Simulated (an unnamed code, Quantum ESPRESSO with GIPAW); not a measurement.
# From a field gradient to a quadrupolar line: 35Cl in BiClO

A plane-wave PAW calculation (PBEsol, the unnamed code) gives this electric field gradient, in 10²¹ V/m² and Cartesian axes, at one Cl site of BiClO (atom 3; bound to Bi4; site symmetry 4mm):

```
      1.6966        0.0000        0.0000
      0.0000        1.6966        0.0000
      0.0000        0.0000       -3.3933
```

35Cl has spin 3/2, Q = -0.08112 barn and |γ|/2π = 4.1765 MHz/T. The cell is the P4/nmm form of a database entry, atoms relaxed, static and at 0 K, with no spin-orbit coupling beside its heavy atoms. 

**Task.** Find C_Q, η_Q and ν_Q, and the shift and width of the central transition under fast MAS at 11.7 T and 20 T.

1. The tensor is symmetric and traceless. Its eigenvalues, ordered by size, are V_xx = 1.6966, V_yy = 1.6966 and V_zz = -3.3933.

2. η_Q = (V_xx − V_yy)/V_zz = 0.000.

3. C_Q = eQV_zz/h. One unit of 10²¹ V/m² with one barn gives 24.18 MHz, so C_Q = 24.18 × −0.08112 × −3.3933 = 6.656 MHz. A spectrum shows its size, not its sign.

4. ν_Q = 3C_Q/[2I(2I−1)] = 3.328 MHz in size, and P_Q = |C_Q|√(1 + η²/3) = 6.656 MHz.

5. The resonances lie at ν0 = 48.87 and 83.53 MHz, so ν_Q/ν0 is 0.068 at most and second order holds. The centre of gravity moves by δ_Q = −(3/40)(P_Q/ν0)² F × 10⁶ ppm, with F = [I(I+1) − 3/4]/[I²(2I−1)²] = 0.3333: -464 ppm at 11.7 T and -159 ppm at 20 T.

6. Summing the second-order term over orientations gives a full width of 994 ppm (49 kHz) and 340 ppm (28 kHz). In ppm both fall as 1/B²: (11.7/20)² = 0.342. The spinning rate must pass the static width for this shape to show cleanly.

Measured cost: 2.4 s on 4 threads of Arm Neoverse V1, shared host (unnamed code, SCF and fields at the nuclei, PBEsol, BiClO, 6 atoms, k-mesh 7×7×4, cutoff 420 eV).

[Banner, clock, file and message-heading lines were taken out of the pw.x and gipaw.x logs.]

[Logs are printed without paths, hosts, clocks, repeated set-up lines and the standing remarks that a program may print on its own settings, such as how far it seeks lower states.]

[Hosts, paths, dates, database ids (printed as entryN), source tags and the programs' standing remarks are cut or masked in the printed files.]

[This study's Quantum ESPRESSO runs used a patched development version (8.0dev).]
